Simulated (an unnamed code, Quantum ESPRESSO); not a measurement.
**Simulated XPS, UPS and emission spectra of La**

Aim: the valence spectrum of La from He I to hard X-rays, and which orbitals make each feature. Spin–orbit coupling is left out of the bands throughout.

Program: the unnamed code and Quantum ESPRESSO 7.5. Level of theory: DFT, LDA, plane-wave PAW, default files, scalar-relativistic, in the first sound run; inputs show where later runs differ. Results are calculated unless marked as measured.

## (1) Starting point

It takes space group P6_3/mmc (No. 194, hexagonal). Conventional cell: a = 3.770 Å, b = 3.770 Å, c = 12.159 Å, α = 90.00°, β = 90.00°, γ = 120.00°. Nearest to La lie 12 La at 3.74 to 3.77 Å. Nearest to La lie 12 La at 3.74 to 3.77 Å.

## (2) Self-consistent run, DOS and bands

The base run gives the projected DOS, from which the spectra are built. The DOS is taken on a denser mesh than the density.

input.yaml reads:

```yaml
crystal:
  lattice:
    - [3.77, 0.0, 0.0]
    - [-1.885, 3.2649157723, 0.0]
    - [0.0, 0.0, 12.159]
  atoms:
    - { symbol: La, position: [0.6666666667, 0.3333333333, 0.25] }
    - { symbol: La, position: [0.3333333333, 0.6666666667, 0.75] }
    - { symbol: La, position: [0.0, 0.0, 0.5] }
    - { symbol: La, position: [0.0, 0.0, 0.0] }
kpoints:
  mp_grid: { grid: [12, 12, 4] }
  band_path:
    path:
      - [[0.0, 0.0, 0.0], [0.5, 0.0, 0.0], [0.333333, 0.333333, 0.0], [0.0, 0.0, 0.0], [0.0, 0.0, 0.5], [0.5, 0.0, 0.5], [0.333333, 0.333333, 0.5], [0.0, 0.0, 0.5]]
      - [[0.5, 0.0, 0.5], [0.5, 0.0, 0.0]]
      - [[0.333333, 0.333333, 0.5], [0.333333, 0.333333, 0.0]]
    npoints: 10
scf:
  occupations: { method: fermi_dirac, width: 0.05 }
  n_extra_bands: 12
hamiltonian:
  xc: lda
  pseudopotentials: { kind: paw }
output:
  forces: true
  stress: true
  dos:
    projected: true
    de: 0.05
    e_range: [-30, 12]
    nscf_kmesh: { grid: [18, 18, 6] }
  fatbands: true
  write_density: true
  write_potential: true
  elf: true
  volumetric_format: npy
```

Run with:

```
dft run input.yaml --threads 4 --pin off --max-ram 8192MiB --backend cpu --events-out ev --progress --plain --runs-dir out
```

Numbers of over 12 decimals in the logs are rounded to 6 here.

Log:

```text
La: projections on atomic orbitals take those of the free atom [Kr 4d10] 4f0 5s2 5p6 5d1 6s2, of charge +0.00 (hamiltonian.pseudopotentials.projection_atoms); the dataset's partial waves leave at most 1.9e-5 of an orbital's norm unspanned inside its sphere
scf.n_extra_bands = 12 over 22 filled bands (N_el = 44.0): the run solves 34 bands
Engine: dft, aarch64-unknown-linux-gnu
Pseudopotentials: kind: paw
Pseudopotential: La, paw, valence charge 11, recommended cutoff 420 eV (normal), La.paw
Functional definition: SPW92
  exchange = slater_x
  correlation = pw_c
Crystal: 4 atoms, lattice volume = 149.662 Å³
Basis set: ecut = 420 eV, 2933 PW (Γ)
Bands: 34, of which v1, the nominal top of the filled ones, is band 22 counted from 1 (21 counted from 0)
Symmetry: 24 space group operations
Space group: P63/mmc (ITA 194), of the structure as read, at distance tolerance 5.3e-5 Å
k-points: 57 of 576
Non-local potential: La, projectors of the file, l = 0: 3, l = 1: 2, l = 2: 2, l = 3: 3
PAW form: soft (Blöchl's): semilocal exchange-correlation on the pseudo side does not see the compensation charge
PAW frozen core: La, regenerated for the run's functional, and the local potential with it (the file was generated under x = pbe(κ = 0.804, μ = 0.219515), c = pbe(β = 0.066725))
PAW one-centre angular grid: La, 590 points (default); XC on 64 Gauss nodes
Initial density: superposition of atomic densities (neutral atoms: chi_scale 0, normalization atom), corrected by the library's trained network
Initial wavefunctions: pseudopotential atomic-orbital guess
Functional: x = slater, c = lda
SCF iter   1: F=—  HF=-24304.380330 eV  |F-HF|=—  |Δ(HF+E_count)|=         —  Δρ=5.32e-3  dr2=3.71e-2  ethr=1.77e-3  ⟨swp⟩=7.0  Hψ=9745  notcnv=0
preconditioner: auto → Kerker (q_TF=auto, 2.225 Å⁻¹)  [metal: Δε(μ)=0.011 eV  Ē_g=12.377 eV  σ=0.050 eV  W_gap=0.06  n_scr=38 (ndim 8)  ℏωp=18.2 eV  f_vac=0.000  D(μ)=6.97/eV (n_scr^D=64)]
SCF iter   2: F=—  HF=-24304.372534 eV  |F-HF|=—  |Δ(HF+E_count)|=   7.80e-3  Δρ=2.83e-3  dr2=1.18e-2  ethr=8.42e-5  ⟨swp⟩=4.4  Hψ=5156  notcnv=0
SCF iter   3: F=—  HF=-24304.371249 eV  |F-HF|=—  |Δ(HF+E_count)|=   1.29e-3  Δρ=6.87e-4  dr2=1.08e-3  ethr=2.68e-5  ⟨swp⟩=3.6  Hψ=3503  notcnv=0  defer=2
SCF iter   4: F=—  HF=-24304.371098 eV  |F-HF|=—  |Δ(HF+E_count)|=   1.51e-4  Δρ=1.39e-4  dr2=6.03e-5  ethr=2.46e-6  ⟨swp⟩=1.3  Hψ=2007  notcnv=0
SCF iter   5: F=—  HF=-24304.371094 eV  |F-HF|=—  |Δ(HF+E_count)|=   3.93e-6  Δρ=5.13e-5  dr2=6.35e-6  ethr=1.37e-7  ⟨swp⟩=2.1  Hψ=2623  notcnv=0
SCF iter   6: F=—  HF=-24304.371093 eV  |F-HF|=—  |Δ(HF+E_count)|=   6.11e-7  Δρ=1.29e-5  dr2=2.42e-7  ethr=1.44e-8  ⟨swp⟩=1.9  Hψ=2942  notcnv=0
SCF iter   7: F=-24304.371093 eV  HF=-24304.371093 eV  |F-HF|=2.16e-9  |Δ(HF+E_count)|=  3.64e-10  Δρ=2.14e-6  dr2=7.82e-9  ethr=2.27e-10  ⟨swp⟩=16.1  Hψ=15921  notcnv=0
SCF 1 converged in 7 iterations: F = -24304.371093 eV  dr2 = 7.82e-9
  greatest PAW one-centre occupation: 0.975 electrons in one spin orbital (limit 2), on the La atom at site 1 (counted from 0), in its partial waves of l = 0
NSCF: frozen V_eff on 93 k-points
NSCF: frozen V_eff on 148 k-points
SCF converged after 7 iterations
Free energy (F): -24304.371093 eV
Harris-Foulkes:  -24304.371093 eV  (|F-HF|=2.16e-9)
Internal energy: -24304.314157 eV  (E = F + TS)
E sigma→0 (E₀):  -24304.342625 eV
Entropy (-TS):   -0.056936 eV (-14.234 meV/atom)
Fermi energy:    10.696797 eV
--- Per-component energies (eV) ---
  E_band       = -196.453989
  E_kinetic    = 770.083552
  E_local      = -1363.183380  (includes V_loc(G=0)·N_el)
  E_nonlocal   = 394.344777
  E_hartree    = 427.873884
  E_xc         = -551.879858
  E_vxc        = -587.662534  (∫ρ·V_xc dr)
  E_paw        = -20973.740216  (= ΣΔE_a)
  E_vpaw       = -265.782065  (= ΣTr[D̂ρ^β])
  E_aug_tail   = -0.000001  (compensation charges beyond the density's cutoff)
  E_ewald      = -3009.103781
  E_core_change = 1.290865  (= ΣΔE_core)
  E_smearing   = -0.056936  (= −TS)
  E_closure    = 0.000000  (closes the sum)
  Σ components = -24304.371093   (vs F -24304.371093, Δ=0.00e0)
--- Forces (eV/Å), atoms counted from 1 ---
  atom   1  La    -0.00000000     0.00000000     0.00000000
  atom   2  La    -0.00000000    -0.00000000     0.00000000
  atom   3  La     0.00000000    -0.00000000     0.00000000
  atom   4  La    -0.00000000    -0.00000000     0.00000000
  max |Σ_I F_I| component: 1.39e-17 eV/Å
--- Stress (GPa, compression-positive) ---
       -3.540376       0.000000       0.000000
        0.000000      -3.540376       0.000000
        0.000000       0.000000      -3.664773
  P = ⅓ Tr σ = -3.5818 GPa (-35.818 kbar)
--- Band table (eV; the first three rows and the last of 57) ---
  k-point 0: bands = [... 18 lower, 8.7749, 8.9270, 11.1596, 11.2825, 11.8375, 11.8414, 11.9132, 11.9252, ... 8 higher]
  k-point 1: bands = [... 18 lower, 8.9483, 8.9752, 11.2206, 11.4989, 11.6499, 11.9398, 11.9398, 11.9509, ... 8 higher]
  k-point 2: bands = [... 18 lower, 8.9904, 8.9904, 11.4191, 11.4191, 11.8192, 11.8192, 11.9731, 11.9731, ... 8 higher]
  k-point 56: bands = [... 18 lower, 10.3185, 10.3185, 10.6830, 10.6830, 10.6857, 10.6857, 11.5347, 11.5347, ... 8 higher]
```

Run time: 20 s. Hardware: 4 threads of Arm Neoverse V2, shared host; peak memory 0.76 GiB; 77 s of CPU time.

Numbers from this step:

| Item | Value |
| --- | --- |
| free energy | -24304.3711 eV |
| energy at zero smearing | -24304.3426 eV |
| smearing term TS | 0.05694 eV |
| Fermi energy | 10.70 eV |
| symmetry operations | 24 |
| pressure | -3.582 GPa |
| zero of energy | Fermi level |
| share of occupied states in no projected shell | 0.0011 of the occupied states in the window |
| DOS at the Fermi level | 6.944 states/eV/cell |

Electronic bands along the path, in eV, zero at the Fermi level; # counts the bands kept:

```
    point     #3     #4     #5     #6     #7     #8    #9   #10
        Γ  -1.92  -1.77   0.46   0.59   1.14   1.15  1.22  1.23
  halfway  -1.22  -0.81  -0.34  -0.19   0.18   0.23  0.72  0.76
        M  -1.53  -1.07  -0.66  -0.30  -0.20   0.39  0.87  1.18
  halfway  -0.94  -0.45  -0.44  -0.16  -0.08  -0.05  0.38  0.80
        K  -0.68  -0.51  -0.51   0.02   0.20   0.20  0.79  0.90
  halfway  -0.99  -0.48  -0.37  -0.31   0.04   0.21  0.27  0.34
        Γ  -1.92  -1.77   0.46   0.59   1.14   1.15  1.22  1.23
  halfway  -1.75  -1.72   0.53   0.80   0.95   1.24  1.24  1.25
        A  -1.71  -1.71   0.72   0.72   1.12   1.12  1.28  1.28
  halfway  -0.93  -0.93  -0.21  -0.21   0.27   0.27  0.72  0.72
        L  -1.41  -1.41  -1.05  -1.05   0.61   0.61  1.15  1.15
  halfway  -0.92  -0.92  -0.71  -0.71   0.33   0.33  0.83  0.83
        H  -0.38  -0.38  -0.01  -0.01  -0.01  -0.01  0.84  0.84
  halfway  -0.58  -0.58  -0.33  -0.33   0.07   0.07  0.40  0.40
        A  -1.71  -1.71   0.72   0.72   1.12   1.12  1.28  1.28
jump to L  -1.41  -1.41  -1.05  -1.05   0.61   0.61  1.15  1.15
  halfway  -1.49  -1.20  -0.82  -0.81   0.37   0.40  1.15  1.18
        M  -1.53  -1.07  -0.66  -0.30  -0.20   0.39  0.87  1.18
jump to H  -0.38  -0.38  -0.01  -0.01  -0.01  -0.01  0.84  0.84
  halfway  -0.60  -0.30  -0.30  -0.11   0.16   0.16  0.82  0.87
        K  -0.68  -0.51  -0.51   0.02   0.20   0.20  0.79  0.90
```

Of the projections kept (La s, La d, La f, not projected), the largest for each band there; the rest of the weight can lie on other orbitals:

| point | #3 | #4 | #5 | #6 | #7 | #8 | #9 | #10 |
| --- | --- | --- | --- | --- | --- | --- | --- | --- |
| Γ | La s 0.72 | La d 0.80 | La d 0.44 | La d 0.48 | La f 0.97 | La f 0.64 | La f 0.97 | La d 0.96 |
| M | La d 0.93 | La d 0.85 | La d 0.93 | La d 0.81 | La d 0.86 | La d 0.70 | La d 0.44 | La d 0.98 |
| K | La d 0.83 | La d 0.83 | La d 0.83 | La d 0.85 | La d 0.88 | La d 0.88 | La d 0.66 | La d 0.65 |
| Γ | La s 0.72 | La d 0.80 | La d 0.44 | La d 0.48 | La f 0.97 | La f 0.64 | La f 0.97 | La d 0.96 |
| A | La d 0.69 | La d 0.69 | La d 0.52 | La d 0.52 | La f 0.75 | La f 0.75 | La d 0.85 | La d 0.85 |
| L | La d 0.79 | La d 0.79 | La d 0.97 | La d 0.97 | La d 0.77 | La d 0.77 | La f 0.70 | La f 0.70 |

The DOS has structure finer than the step of the table below, so its rows give means over 0.5 eV, whole bins alone (the curve runs from -18.7 to 1.02 eV). Peaks (eV: height): total -16.88: 22.7, -16.07: 37.2, 0.82: 10.8; La 5d -1.07: 6.83, -0.78: 6.33, 0.12: 6.55, 0.82: 6.13; La 6s -16.88: 0.561, -1.38: 1.73; La 6p* -0.17: 0.245, 0.12: 0.357, 0.82: 0.462.

* holds the states left over by the projection beside any projected weight of its own. DOS against E, zero at the Fermi level; means over each step; values in states/eV/cell:

```csv
E (eV),total,La 5d,La 6s,La 4f,La 6p*,La 5p
-18.0,0,0,0,0,0,0
-17.5,0.0333,4.1e-4,2.3e-4,3.7e-5,0,0.0325
-17.0,12.3,0.352,0.271,0.0106,0,11.6
-16.5,14.6,0.360,0.209,0.0136,0,14.0
-16.0,21.1,0.189,0.0346,0.0155,0,20.8
-15.5,0.00773,0,0,0,0,0.00773
-15.0,0,0,0,0,0,0
-14.5,0,0,0,0,0,0
-14.0,0,0,0,0,0,0
-13.5,0,0,0,0,0,0
-13.0,0,0,0,0,0,0
-12.5,0,0,0,0,0,0
-12.0,0,0,0,0,0,0
-11.5,0,0,0,0,0,0
-11.0,0,0,0,0,0,0
-10.5,0,0,0,0,0,0
-10.0,0,0,0,0,0,0
-9.5,0,0,0,0,0,0
-9.0,0,0,0,0,0,0
-8.5,0,0,0,0,0,0
-8.0,0,0,0,0,0,0
-7.5,0,0,0,0,0,0
-7.0,0,0,0,0,0,0
-6.5,0,0,0,0,0,0
-6.0,0,0,0,0,0,0
-5.5,0,0,0,0,0,0
-5.0,0,0,0,0,0,0
-4.5,0,0,0,0,0,0
-4.0,0,0,0,0,0,0
-3.5,0.00225,0,0.00224,0,1.6e-5,0
-3.0,0.186,0.00109,0.182,9.1e-6,0.00377,0
-2.5,0.447,0.0156,0.413,1.9e-4,0.0175,0
-2.0,1.12,0.344,0.731,0.00378,0.0434,0
-1.5,5.63,3.84,1.59,0.0747,0.129,0
-1.0,7.39,5.86,1.10,0.243,0.180,0
-0.5,6.18,5.20,0.420,0.375,0.187,0
0.0,6.95,5.36,0.382,0.932,0.273,0
0.5,7.69,4.97,0.435,2.01,0.272,0
```

Simulated valence spectra by photon energy, shown to 13 eV, since a deeper line would dwarf them at some energies; the 100 % can be that line's tail at the edge; this run's widths, added to any smearing of the DOS itself: Gaussian 0.45 eV, Lorentzian 0.1 eV plus 0.03 an eV of depth. Table of intensity by binding energy, zero at the Fermi level; values in % of the maximum within 13 eV:

| binding energy (eV) | 21.2 eV | 100 eV | 1486.7 eV | 5950 eV |
| --- | --- | --- | --- | --- |
| -1.0 | 1.16 | 1.32 | 1.49 | 1.95 |
| -0.5 | 3.64 | 4.96 | 4.11 | 4.30 |
| 0.0 | 42.4 | 64.9 | 44.9 | 39.5 |
| 0.5 | 90.4 | 93.0 | 91.5 | 84.4 |
| 1.0 | 98.4 | 67.5 | 98.6 | 99.8 |
| 1.5 | 64.3 | 31.4 | 66.1 | 76.2 |
| 2.0 | 13.4 | 7.02 | 16.0 | 24.4 |
| 2.5 | 2.33 | 2.28 | 4.36 | 9.74 |
| 3.0 | 0.981 | 1.17 | 2.21 | 5.18 |
| 3.5 | 0.559 | 0.602 | 1.23 | 2.53 |
| 4.0 | 0.373 | 0.449 | 0.995 | 2.10 |
| 4.5 | 0.269 | 0.388 | 0.926 | 2.07 |
| 5.0 | 0.204 | 0.357 | 0.911 | 2.14 |
| 5.5 | 0.160 | 0.344 | 0.929 | 2.26 |
| 6.0 | 0.129 | 0.344 | 0.971 | 2.42 |
| 6.5 | 0.107 | 0.352 | 1.03 | 2.63 |
| 7.0 | 0.0894 | 0.369 | 1.12 | 2.88 |
| 7.5 | 0.0761 | 0.394 | 1.22 | 3.19 |
| 8.0 | 0.0656 | 0.427 | 1.35 | 3.56 |
| 8.5 | 0.0571 | 0.470 | 1.51 | 4.00 |
| 9.0 | 0.0502 | 0.525 | 1.71 | 4.55 |
| 9.5 | 0.0444 | 0.594 | 1.95 | 5.22 |
| 10.0 | 0.0396 | 0.682 | 2.26 | 6.06 |
| 10.5 | 0.0356 | 0.795 | 2.65 | 7.13 |
| 11.0 | 0.0321 | 0.943 | 3.16 | 8.52 |
| 11.5 | - | 1.14 | 3.84 | 10.4 |
| 12.0 | - | 1.41 | 4.77 | 12.9 |
| 12.5 | - | 1.80 | 6.09 | 16.5 |

Maxima picked by a test of local sharpness, so broad peaks and shoulders can be missing; peaks within 0.45 eV of a curve's cut are left out. Valence peaks, by row:

```
photon energy (eV)  binding energy (eV)  height (% of the maximum within 13 eV)  main shell  its share (%)
              21.2                 0.85                                     100       La 5d          99.38
               100                16.25                                   162.1       La 5p          97.84
               100                  0.3                                     100       La 4f          87.74
              1487                16.25                                   551.6       La 5p          99.18
              1487                 0.85                                     100       La 5d          89.95
              5950                16.25                                    1498       La 5p          99.66
              5950                    1                                     100       La 5d          80.79
```

Sums over each group's atoms; left-over states aren't shared out by site. Site centres, by row:

| group | element | shell | occupied states | centre of occupied part (eV) | centre up to the window's top (eV) |
| --- | --- | --- | --- | --- | --- |
| La1 | La | 6s | 1.276 | -3.017 | -2.373 |
| La1 | La | 5p | 11.63 | -16.4 | -16.4 |
| La1 | La | 5d | 4.613 | -1.632 | -0.7754 |
| La1 | La | 4f | 0.2444 | -1.227 | 0.4461 |
| La3 | La | 6s | 1.263 | -3.029 | -2.374 |
| La3 | La | 5p | 11.63 | -16.39 | -16.39 |
| La3 | La | 5d | 4.594 | -1.629 | -0.8034 |
| La3 | La | 4f | 0.2668 | -1.156 | 0.3874 |

Window up to 1.0 eV. Shell moments, by row:

| element | shell | occupied states an atom | centre of occupied part (eV) | rms width of occupied part (eV) | centre up to the window's top (eV) | rms width up to the window's top (eV) |
| --- | --- | --- | --- | --- | --- | --- |
| La | 6s | 0.6348 | -3.023 | 4.638 | -2.373 | 4.425 |
| La | 5p | 5.815 | -16.4 | 0.3671 | -16.4 | 0.3671 |
| La | 6p* | 0.08336 | -0.9199 | 0.618 | -0.1265 | 0.9012 |
| La | 5d | 2.302 | -1.631 | 3.424 | -0.7893 | 2.884 |
| La | 4f | 0.1278 | -1.19 | 3.094 | 0.4186 | 1.421 |

Valence density in the ac plane at fractional y = 0.000, with atoms of La within 0.2 Å of it. It is the smooth field of the valence electrons, not physical close to the nuclei.

Ten even steps from '0' (0.1 e/Å³) to '9' (1.6 e/Å³), each cell a mean:
```
99952000002799
66420000000246
10000000000000
00000000000000
00000011100000
00000122210000
00000122110000
00000000000000
00000000000000
22100000000012
98631000001478
89962000013899
99952000002799
66410000000246
10000000000001
00000000000000
00000011100000
00000122210000
00000122110000
00000000000000
00000000000000
22100000000012
98631000001478
89962000013899
```
Columns run along a (3.8 Å), rows up along c (12.2 Å). Atoms in or near the plane, at fractional coordinates: La at (0.00, 0.50), La at (0.00, 0.00).

Electrostatic potential energy in the ac plane at fractional y = 0.000, with atoms of La within 0.2 Å of it. With pseudopotentials it is smooth inside the atoms' cores, unlike the true potential.

Values in eV, 24 rows by 14 columns, each cell a mean:
```
-23 -31 -33 -16  -1   7  10  11  10   6  -3 -23 -34 -29
-22 -18 -10   1   7  10  12  12  11   9   6  -2 -12 -19
  6   6   8  10  11  12  12  12  12  12  11   9   8   6
 12  12  12  11  11  11  10  10  10  11  11  12  12  12
 13  13  12  10   9   6   4   4   5   7   9  11  12  13
 13  12  11   9   6   2  -1  -3  -1   3   7  10  11  12
 13  12  11   9   7   3   0  -1   1   4   7  10  12  13
 13  13  12  11  10   8   7   7   7   9  10  11  12  13
 11  11  11  11  11  11  11  11  11  11  11  11  11  11
 -2   0   3   7  10  11  12  13  12  11   9   6   2  -1
-32 -29 -21  -5   4   9  11  12  11   8   3 -10 -23 -30
 -8 -25 -35 -21  -3   6  10  11   9   5  -6 -28 -35 -20
-23 -31 -34 -17  -1   7  10  11  10   6  -3 -23 -35 -29
-22 -18  -9   1   7  10  12  12  12   9   6  -2 -11 -19
  5   6   8  10  11  12  12  12  12  12  11   9   7   6
 12  12  12  11  11  11  10  10  10  11  11  12  12  12
 13  13  12  10   9   6   5   4   5   7   9  11  12  13
 13  12  11   9   6   2  -2  -3  -1   3   7  10  11  12
 13  12  11   9   7   3   0  -1   1   4   7  10  12  13
 13  13  12  11  10   8   7   7   7   9  10  11  12  13
 10  11  11  11  11  11  11  11  11  11  11  11  11  11
 -1   0   4   7  10  11  12  13  12  11   9   6   3   0
-31 -30 -21  -6   4   9  11  12  11   8   2 -11 -24 -31
 -8 -25 -35 -21  -3   6  10  11   9   5  -6 -28 -35 -20
```
Columns run along a (3.8 Å; values clipped at the 3rd and 97th percentile), rows up along c (12.2 Å). Atoms in or near the plane, at fractional coordinates: La at (0.00, 0.50), La at (0.00, 0.00).

ELF in the ac plane at fractional y = 0.000, with atoms of La within 0.2 Å of it. It is the smooth field of the valence electrons, not physical close to the nuclei.

Ten even steps from '_' (0.08) to '@' (0.81), each cell a mean:
```
--++@@@@**..__..__::##@@%%++
@@@@%%++::....::....::**%%@@
----........::::::......::--
----::..................::--
++==::....::--==--::....--++
++==::..::==####**==::..::==
++==::..::==****++--....::==
++==--......::::::......--==
::::......................::
**++==::....::--::....::==++
@@@@@@##--..........==%%@@@@
__--%%@@**::______--##@@##..
--++@@@@**..______::##@@%%==
@@@@%%++::..::::....::**%%@@
----::......::::::......::--
----::..................::--
++==::....::--==--::....--++
++==::..::++####**==::..::==
++==::..::==****++--....::==
++==--......::::::......--++
::::......................::
**++--......::--::....::==++
%%@@@@##--..........==%%@@@@
__--%%@@**::______--##@@##::
```
Columns run along a (3.8 Å), rows up along c (12.2 Å). Atoms in or near the plane, at fractional coordinates: La at (0.00, 0.50), La at (0.00, 0.00).

Recipe: projected DOS times atomic cross section and asymmetry factor (unpolarised light, 60° from the beam), occupied states only, Fermi edge at 20 K, a Lorentzian width of 0.1 eV growing by 0.03 eV per eV of binding energy, and a resolution of 0.45 eV. Curves are cut 10 eV under the photon energy, above any shell that the free atom's threshold puts out of reach, or at the lower edge of the window: 11.2 eV at 21.2 eV, 18.7 eV at 100 eV, 18.7 eV at 1486.7 eV and 18.7 eV at 5950 eV. A star in tables and legends marks shells that hold the states left over by the projection (0.1 % of the filled ones), a stand-in for orbitals that the files don't project on. Matrix elements of the solid and inelastic losses aren't modelled, nor non-dipole terms, which matter above 3 keV.

Share of each shell in the spectrum's area (%), by photon energy:

| shell | 21.2 eV | 100 eV | 1486.7 eV | 5950 eV |
| --- | --- | --- | --- | --- |
| La 5p | 0.0 | 65.2 | 84.3 | 93.4 |
| La 5d | 99.2 | 5.8 | 13.7 | 5.1 |
| La 4f | 0.5 | 27.5 | 1.0 | 0.1 |

Cross sections used, in Mb an electron:

| shell | 21.2 eV | 100 eV | 1486.7 eV | 5950 eV |
| --- | --- | --- | --- | --- |
| La 5p | - | 0.053 | 0.0016 | 8.5e-5 |
| La 5d | 3.4 | 0.011 | 6.5e-4 | 1.2e-5 |
| La 4f | 0.28 | 0.98 | 8.8e-4 | 3.1e-6 |

At this lattice the functional leaves a pressure of -3.6 GPa, which narrows the bands against the functional's own equilibrium. At the Fermi level the DOS is 6.94 states/eV a cell, and on the broadened curves La 5d holds 78 % of the total there.

(Part 1 of 6 ends here.)

[Logs are printed without paths, hosts, clocks, repeated set-up lines and the standing remarks that a program may print on its own settings, such as how far it seeks lower states.]

[Hosts, paths, dates, database ids (printed as entryN), source tags and the programs' standing remarks are cut or masked in the printed files.]

[Maps of the electrostatic potential energy from the unnamed code leave out the sawtooth potential of an applied field or a dipole correction, so their vacuum need not be flat; work functions include it.]

[Peak lists hold at most the 14 tallest peaks of each spectrum; further lines can be left out.]
